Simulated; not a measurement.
# Br_F in MgF2 (P4_2/mnm), charge +1, part 2 of 2

Aim: the structure, spin and electronic states of Br_F in MgF2 (P4_2/mnm) with charge +1. The model is a cell of 72 host atoms with 1 F taken out and 1 Br put in.

Plane-wave PAW DFT, PBEsol; relaxation and single points of a defect supercell at fixed charge in a uniform background.

So far: Starting point; Relaxing the atoms, PBEsol.

### 2. Relaxing the atoms, PBEsol (continued)

Level of this step: plane-wave PAW DFT, PBEsol; relaxation of all atoms of a defect supercell at fixed charge in a uniform background; PAW set soft_1.

Relaxation path:

```tsv
step	energy less that of the first step (eV)	largest force component (eV/Å)
1	0.0000	9.6978
2	-4.1540	3.0685
3	-5.3129	2.0293
4	-5.8940	0.5635
5	-5.9709	0.2142
6	-6.0062	0.0487
7	-6.0095	0.0174
```

The atoms that moved most (Å, from the sites as typed, ahead of the random displacement, the mean shift of all atoms taken out):

```tsv
atom	dx	dy	dz	length
Mg25	-0.350	0.344	0.000	0.490
Mg62	0.252	-0.252	-0.181	0.399
Mg68	0.256	-0.246	0.181	0.398
F30	-0.201	0.217	0.000	0.296
F42	0.091	-0.084	-0.179	0.218
F54	0.089	-0.085	0.178	0.217
F29	-0.113	0.115	0.017	0.162
F35	-0.108	0.111	-0.018	0.156
```

The largest force component ends at 0.0174 eV/Å, within the tolerance of 0.02 eV/Å. The energy fell by 6.01 eV, counted from the randomly displaced start.

Neighbours of Br28 at the end:

```tsv
atom	distance (Å)
Mg25	2.372
Mg62	2.452
Mg68	2.452
F48	2.776
F35	2.835
F27	2.835
F29	2.839
F33	2.841
F15	2.880
F9	2.887
```

### 3. Single point

The relaxed structure is kept and the sampling changed to a 2×2×2 shifted mesh. This run also reports how far each state near the gap is spread, and the spin density at the nuclei.

The sampling is now a 2×2×2 shifted mesh.

qp1_M1.point/input.yaml

```yaml
crystal:
  checkpoint: "../qp1_M1.relax.run"
  host: checkpoint
total_charge: 1
basis:
  ecutwfc: 420
  xc_grid: 2
hamiltonian:
  xc: pbesol
  pseudopotentials: { kind: paw, paw: { folder: soft_1 }, xc_functional: pbe }
kpoints:
  mp_grid: { grid: [2, 2, 2], shift: [0.5, 0.5, 0.5] }
magnetization:
  spin_polarized: true
  initial_magnetization: 1
  spin_locking: { lock_magnetization: hard }
scf:
  occupations: { method: fermi_dirac, width: 0.01 }
  max_iter: 100
output:
  forces: true
  eigenvalues: true
  charged_corrections:
    epsilon: [2.03, 2.03, 2.06]
    static_epsilon: [5.73, 5.73, 4.84]
    defect_position: [0.401731, 0.598269, 0.5]
  eigenstates: { localisation: true }
  populations: true
  efg: {}
  band_densities: [{ bands: [v1, v1] }, { bands: [c1, c1] }]
  write_density: true
  write_potential: true
  volumetric_format: npy
checkpoint:
  read: "../qp1_M1.relax.run"
  write: "../qp1_M1.point.run"
  compress: false
  write_wavefunctions: false
  write_every: 100000
```

Run with:

```bash
> dft run input.yaml --threads 4 --pin off --max-ram 7536MiB --backend cpu --events-out ev --progress --plain --runs-dir out
```

Numbers of over 12 decimals in the logs are rounded to 6 here.

The program printed:

```text
[...]
crystal.checkpoint: the structure is that of <dir>, a `relax` run, at its step 7: its result, under pbesol at a charge of 1 e; 72 atoms read, 0 with a starting moment; crystal.structure_sha256 for this input is
[...]
Crystal: 72 atoms, lattice volume = 791.292 Å³
Basis set: ecut = 420 eV, 15483 PW (Γ), exchange–correlation on 128×128×128 points (8 copies of the dense FFT grid, shifted against one another)
Bands: 360, of which v1, the nominal top of the filled ones, is band 288 counted from 1 (287 counted from 0)
Symmetry: 1 space group operations
[...]
k-points: 4 of 8 (time reversal used)
[...]
Stability of the state it starts from, as read at its close in the collinear treatment: not read negative (Ritz values of 1 − χ₀K, real part plus size of imaginary part, from 1.0 to 1.2, by its mixing steps under no symmetry); [...]
Starting moments: Σ|m| = 1 μB on 72 of 72 sites; this step starts from the density that it was given
[...]
iter 1 solved again at ethr=4.81e-8 eV; its pass at ethr=3.10e-3 eV (dr2=2.76e-4 eV) is discarded
[...]
SCF iter   5: F=-86368.144022 eV  HF=-86368.144022 eV  |F-HF|=1.83e-8  |Δ(HF+E_count)|=   2.22e-8  Δρ=1.33e-6 (↑1.32e-6 ↓1.33e-6)  dr2=3.70e-8  dr2_m=6.09e-10  M=1.000 μB ∫|m|=1.085 μB  ethr=1.74e-11  ⟨swp⟩=10.2  Hψ=17202  notcnv=0
SCF 1 converged in 5 iterations: F = -86368.144022 eV  dr2 = 3.70e-8
[...]
SCF converged after 5 iterations
Magnetization: 1.0000 μB (288.0000 up, 287.0000 down)
Absolute magnetization: 1.0756 μB (∫|ρ↑−ρ↓|, with the PAW one-centre terms)
[...]
Per-site moments (μB) at R_I (Å): [(0.000108957, 0.820329), (-8.470075694942551e-6, 0.817150), (0.000187485, 0.819148), [... 69 left out ...]
Free energy (F): -86368.144022 eV
[...]
Internal energy: -86368.144022 eV  (E = F + TS)
E sigma→0 (E₀):  -86368.144022 eV
Fermi energy:    3.158129 (↑ 6.363122, ↓ 3.158129) eV
[...]
--- Forces (eV/Å), atoms counted from 1 ---
  atom   1  Mg     0.00175027     0.00435303     0.00864239
  atom   2  Mg     0.00460962    -0.00218192    -0.00044299
  [... 6 atoms left out ...]
  atom   9  F     -0.00028453    -0.00074497    -0.00955442
  [... 5 atoms left out ...]
  atom  15  F     -0.00236376    -0.00657555     0.01300014
  [... 9 atoms left out ...]
  atom  25  Mg     0.00896248    -0.01093420     0.00071889
  [... 1 atom left out ...]
  atom  27  F     -0.00523320     0.00436119     0.00329250
  atom  28  Br     0.00105427    -0.00094616     0.00163631
  [... 19 atoms left out ...]
  atom  48  F      0.00054235     0.00065379    -0.00076747
  [... 13 atoms left out ...]
  atom  62  Mg     0.00188074     0.00245543     0.01788399
  [... 2 atoms left out ...]
  atom  65  F      0.00598576     0.00219935    -0.01073092
  [... 2 atoms left out ...]
  atom  68  Mg    -0.00192510    -0.00330336    -0.01804508
  [... 2 atoms left out ...]
  atom  71  F      0.00217163     0.00222829     0.00884391
  [... 1 atom left out ...]
  max |Σ_I F_I| component: 1.61e-6 eV/Å
--- PAW observables at the nuclei: V_zz in 10²¹ V/m², potentials from the cell's mean, atoms counted from 1 ---
  [... 16 lines on atoms farther from the defect left out ...]
  atom   9  F  V_zz =    -4.797704   η = 0.3512   by run symmetry: allowed
            electrostatic potential = -735.617923 V   contact ρ = 3115.184415 e/Å³   contact ρ_s (e/Å³): all electrons +0.059135, valence +0.125598
  [... 10 lines on atoms farther from the defect left out ...]
  atom  15  F  V_zz =    -4.802875   η = 0.3525   by run symmetry: allowed
[...]
atom  25  Mg V_zz =    -1.440211   η = 0.6870   by run symmetry: allowed
[...]
atom  27  F  V_zz =    -3.836157   η = 0.3513   by run symmetry: allowed
[...]
atom  28  Br V_zz =   +77.730556   η = 0.0994   by run symmetry: allowed
[...]
atom  48  F  V_zz =    -5.032294   η = 0.4618   by run symmetry: allowed
[...]
atom  62  Mg V_zz =    +1.060499   η = 0.8451   by run symmetry: allowed
[...]
atom  65  F  V_zz =    -4.815593   η = 0.3643   by run symmetry: allowed
[...]
atom  68  Mg V_zz =    +1.056726   η = 0.8431   by run symmetry: allowed
[...]
atom  71  F  V_zz =    -4.813820   η = 0.3623   by run symmetry: allowed
[...]
F Makov-Payne    = n/a  (the rows are of the electrons' constant alone; dft place-levels tells what screens the charge)
[...]
--- Band table (eV; the first three rows and the last of 8) ---
[...]
[... further k-points left out ...]
--- Löwdin populations: 72 sites ---
  site symbol       q [e]    m [muB]
     0     Mg      8.3426     0.0000
     1     Mg      8.3414    -0.0000
  [... 6 atoms left out ...]
     8      F      7.7517     0.0336
  [... 5 atoms left out ...]
    14      F      7.7499     0.0361
  [... 9 atoms left out ...]
    24     Mg      8.3681    -0.0017
  [... 1 atom left out ...]
    26      F      7.7535     0.0299
    27     Br      7.0227     0.7201
  [... 19 atoms left out ...]
    47      F      7.7737     0.0023
  [... 13 atoms left out ...]
    61     Mg      8.3667    -0.0017
  [... 2 atoms left out ...]
    64      F      7.7522     0.0328
  [... 2 atoms left out ...]
    67     Mg      8.3667    -0.0017
  [... 2 atoms left out ...]
    70      F      7.7540     0.0304
  [... 1 atom left out ...]
  spilling = 0.004297 (of n_electrons = 575.000000)
--- Band densities, each state counted as filled ---
  window                                       electrons  max residual (eV)  cut levels
  bands: [v1, v1]                    1.000000 + 1.000000             3.3e-4           0
  bands: [c1, c1]                    1.000000 + 1.000000             1.0e-4           0
```

Run time: 3.3 min. Hardware: 4 threads of Arm Neoverse V1, shared host; peak memory 5.3 GiB.

In the SCF lines HF is the Harris–Foulkes energy and dr2 the Hartree energy of the density residual, in eV; the loop may stop once dr2 is under the threshold and the program's other checks hold. Hψ counts applications of the Hamiltonian.

Under PBEsol at a 2×2×2 shifted mesh the largest force component on this structure is 0.02 eV/Å.

States next to the filling edge at the first k-point, on the run's own zero (eigenstates.tsv). The participation number counts the atoms that a state is spread over, of 72; bands count from 0.

```tsv
spin	band	energy (eV)	occupation	participation	largest share on	share
down	281	2.147	1.00	29.5	F24	0.06
down	282	2.182	1.00	22.5	F18	0.08
down	283	2.226	1.00	18.3	F39	0.11
down	284	2.371	1.00	34.6	F57	0.04
down	285	2.723	1.00	5.5	Br28	0.39
down	286	2.919	1.00	3.5	Br28	0.52
down	287	3.396	0.00	2.3	Br28	0.64
down	288	10.008	0.00	70.5	F45	0.02
down	289	11.188	0.00	56.3	F47	0.03
down	290	11.233	0.00	54.6	F63	0.03
down	291	11.365	0.00	57.9	F6	0.03
up	282	2.177	1.00	21.4	F18	0.09
up	283	2.220	1.00	18.1	F39	0.11
up	284	2.341	1.00	33.7	Br28	0.07
up	285	2.535	1.00	5.3	Br28	0.41
up	286	2.567	1.00	6.6	Br28	0.35
up	287	2.727	1.00	4.0	Br28	0.49
up	288	10.000	0.00	70.5	F45	0.02
up	289	11.182	0.00	56.4	F48	0.03
up	290	11.226	0.00	54.7	F17	0.03
up	291	11.355	0.00	58.2	F6	0.03
up	292	12.129	0.00	58.0	F51	0.03
```

Under PBEsol at the first k-point of a 2×2×2 shifted mesh, the highest filled state is spin down, spread over 3 of 72 atoms, and the lowest empty one, 0.48 eV above it, is spin down, spread over 2 of 72 atoms.

Valence electrons by atom (Löwdin), nearest atoms first, with the excess over far atoms of the same element, which can also hold differences between inequivalent host sites (the log counts sites from 0):

```tsv
atom	distance from the centre (Å)	electrons	excess
Br28	0.11	7.023	-
Mg68	2.38	8.367	0.025
Mg62	2.38	8.367	0.025
Mg25	2.48	8.368	0.026
F48	2.67	7.774	0.000
F65	2.84	7.752	-0.022
F15	2.84	7.750	-0.024
F71	2.85	7.754	-0.020
```

The largest moments in the atoms' spheres: Br28 0.46, F15 0.04, F9 0.03, F65 0.03, F71 0.03, F27 0.03 μB.

Isotropic hyperfine couplings from the contact spin densities (Fermi contact term with core polarisation, no dipolar part), the largest:

```tsv
atom	isotope	distance from the centre (Å)	contact spin density (e/Å³)	A (MHz)
F15	19F	2.84	0.0650	40.5
Br28	79Br	0.11	-0.235	-39.1
F9	19F	2.85	0.0591	36.9
F65	19F	2.84	0.0590	36.8
F71	19F	2.85	0.0536	33.4
F27	19F	2.90	0.0321	20.0
F33	19F	2.91	0.0287	17.9
F35	19F	2.92	0.0246	15.4
F29	19F	2.93	0.0218	13.6
F12	19F	3.25	0.0163	10.2
```

Spin density in the ab plane at fractional z = 0.500, through the centre, with atoms of Mg and F and Br within 0.45 Å of it.

Ten even steps from '_' (-0.02 e/Å³) to '@' (0.35 e/Å³), each cell a mean:
```
____________________________________________________
________________________________..__________________
______________________________..____________________
____________________________________________________
____________________________________________________
____________________....____________________________
__________________..----::..________________________
__________________..++%%**::..______________________
______________....__::%%##--..______________________
____________..--**++__::--::________________________
____________..--##@@==______________________________
______________::==**==..____________________________
________________..::..______________________________
______..____________________________________________
____..______________________________________________
____________________________________________________
____________________________________________________
____________________________________________________
____________________________________________________
____________________________________________________
____________________________________________________
____________________________________________________
____________________________________________________
____________________________________________________
```
Columns run along a (9.3 Å), rows up along b (9.3 Å). Atoms in or near the plane, at fractional coordinates: Mg at (0.25, 0.25), F at (0.40, 0.10), F at (0.11, 0.41), Mg at (0.21, 0.79), Br at (0.39, 0.60), F at (0.08, 0.92), Mg at (0.75, 0.25), F at (0.90, 0.10), F at (0.61, 0.40), Mg at (0.75, 0.75), F at (0.90, 0.60), F at (0.59, 0.89).

Electrostatic potential energy in the ab plane at fractional z = 0.500, through the centre, with atoms of Mg and F and Br within 0.45 Å of it. With pseudopotentials it is smooth inside the atoms' cores, unlike the true potential.

Ten even steps from '0' (-63 eV) to '9' (11 eV), each cell a mean:
```
85469999999999878999999999
63248999999999534899999999
84358888999998423799999999
98885237899999755887889999
99972004899999999852268999
99972004899999999720048999
99987457888899999730058999
99998888753579999875688889
99999998510158999998985448
99999998400048999999984237
99999998621368999999996458
99999999876789999999999899
98668999999999977999999999
96335999999999633699999999
96335999999999633599999999
99768888899999855788889999
99998523799999999852378999
99997100489999999720048999
99997200589999999730058999
99998755888899999875588789
99999988863489999998885348
99999999842379999999984237
99999999964589999999996569
99899999999999999999999999
```
Columns run along a (9.3 Å; values clipped at the 3rd and 97th percentile), rows up along b (9.3 Å). Atoms in or near the plane, at fractional coordinates: Mg at (0.25, 0.25), F at (0.40, 0.10), F at (0.11, 0.41), Mg at (0.21, 0.79), Br at (0.39, 0.60), F at (0.08, 0.92), Mg at (0.75, 0.25), F at (0.90, 0.10), F at (0.61, 0.40), Mg at (0.75, 0.75), F at (0.90, 0.60), F at (0.59, 0.89).

Valence density in the ab plane at fractional z = 0.500, through the centre, with atoms of Mg and F and Br within 0.45 Å of it. It is the smooth field of the valence electrons, not physical close to the nuclei.

Ten steps, logarithmic in the rise over the least value, from '_' (0 e/Å³) to '@' (22 e/Å³), each cell a mean:
```
--**##++::..________........--==--::..________......
++%%%%##--..____________..--**####==..____________..
--**##++--....__________..--**%%##==::____________..
::--------**++::________..::==**++--......__________
__....::##@@@@++..________..::::::::==##**::________
______..**@@%%==........______......##@@@@++..______
________::++==::::::::::..________..**%%%%==......__
__________....::--------::..________::==--::--==--::
..__________..::----::----::..__________..--++##**==
..__________..::----__----::..__________..--**%%##==
..__________..::------==--::..__________..::++****--
....::::..____..::::----::..........______..::----::
..--++++--..____............::====::..________......
::++%%%%++::..__________..::++####++::____________..
::++##%%++::..__________..::++%%%%**::..____________
..--++++--::....__________..==****==::....__________
__....::..==****::__________..::::::==****::________
________..##@@@@++..__________....::##@@@@++..______
________..**@@%%==......__________..**@@%%==......__
__________::==--::--==--::..________::==--::--==--::
..____________..--++##**==..____________..--**##**--
..____________..--**%%%%++::____________..--##%%##==
......________..::++****--..____________..::++**++--
::----::..______..::--::..........________..::::::..
```
Columns run along a (9.3 Å), rows up along b (9.3 Å). Atoms in or near the plane, at fractional coordinates: Mg at (0.25, 0.25), F at (0.40, 0.10), F at (0.11, 0.41), Mg at (0.21, 0.79), Br at (0.39, 0.60), F at (0.08, 0.92), Mg at (0.75, 0.25), F at (0.90, 0.10), F at (0.61, 0.40), Mg at (0.75, 0.75), F at (0.90, 0.60), F at (0.59, 0.89).

From the caveats of place-levels on the PBEsol run of this state at a 2×2×2 shifted mesh, each cut to its opening words:

- charge +1 (1 μB): its displacements don't fall off away from the defect: farther atoms stand 0.079 Å off the host's places
- charge +1 (1 μB): flagged: stability check not made

### 4. Outcome

```json
{
 "charge": "+1",
 "total moment": "1.00 μB, locked in the input",
 "energy gained in the first finished relaxation of this state as set up": "6.01 eV, from the randomly displaced start",
 "largest displacement from the ideal sites": "0.49 Å",
 "neighbours of Br28": "Mg 2.37, Mg 2.45, Mg 2.45, F 2.78, F 2.84, F 2.84, F 2.84, F 2.84, F 2.88, F 2.89 Å",
 "correction by place-levels, image charge and alignment (PBEsol)": "0.61 eV",
 "move of Br28 off its site": "0.11 Å",
 "highest filled state at the first k-point": "spin down, spread over 3 of 72 atoms",
 "lowest empty state at the first k-point": "0.48 eV above it, spin down, spread over 2 of 72 atoms",
 "largest moment in an atom's sphere": "0.46 μB on Br28",
 "largest contact hyperfine coupling": "41 MHz (19F, F15)"
}
```

At charge +1 the cell relaxes by 6.01 eV from its start (a figure that depends in part on that start) in its first finished relaxation; after the last one (PBEsol) atoms stand up to 0.49 Å from the ideal sites; at the first k-point the highest filled state is spread over 3 of 72 atoms and the lowest empty one lies 0.48 eV above it. place-levels (PBEsol) holds charge +1 at 1 μB, and puts (+1/0) at 0.94 eV above the valence top, with a gap of 6.89 eV. The energy fell by 6.009 eV from the randomly displaced start; against the sites as typed, Mg25 ends farthest off, by 0.49 Å, once the mean shift is taken out. Against a neutral run at the same places, place-levels reads the difference in charge as narrow (1.14 Å where it is widest against the cell, wide from 1.61 Å); the carrier so read can be that of either run. Limits: PBEsol makes the gap too small and tends to spread out bound carriers.

[Logs are printed without paths, hosts, clocks, repeated set-up lines and the standing remarks that a program may print on its own settings, such as how far it seeks lower states.]

[Hosts, paths, dates, database ids (printed as entryN), source tags and the programs' standing remarks are cut or masked in the printed files.]

[A defect's name tells the site on which it was built; relaxed atoms can leave that site.]

[For some hosts the program warned that the k-mesh of the response run may be too coarse for force constants and the static dielectric constant; such warnings are not shown here.]
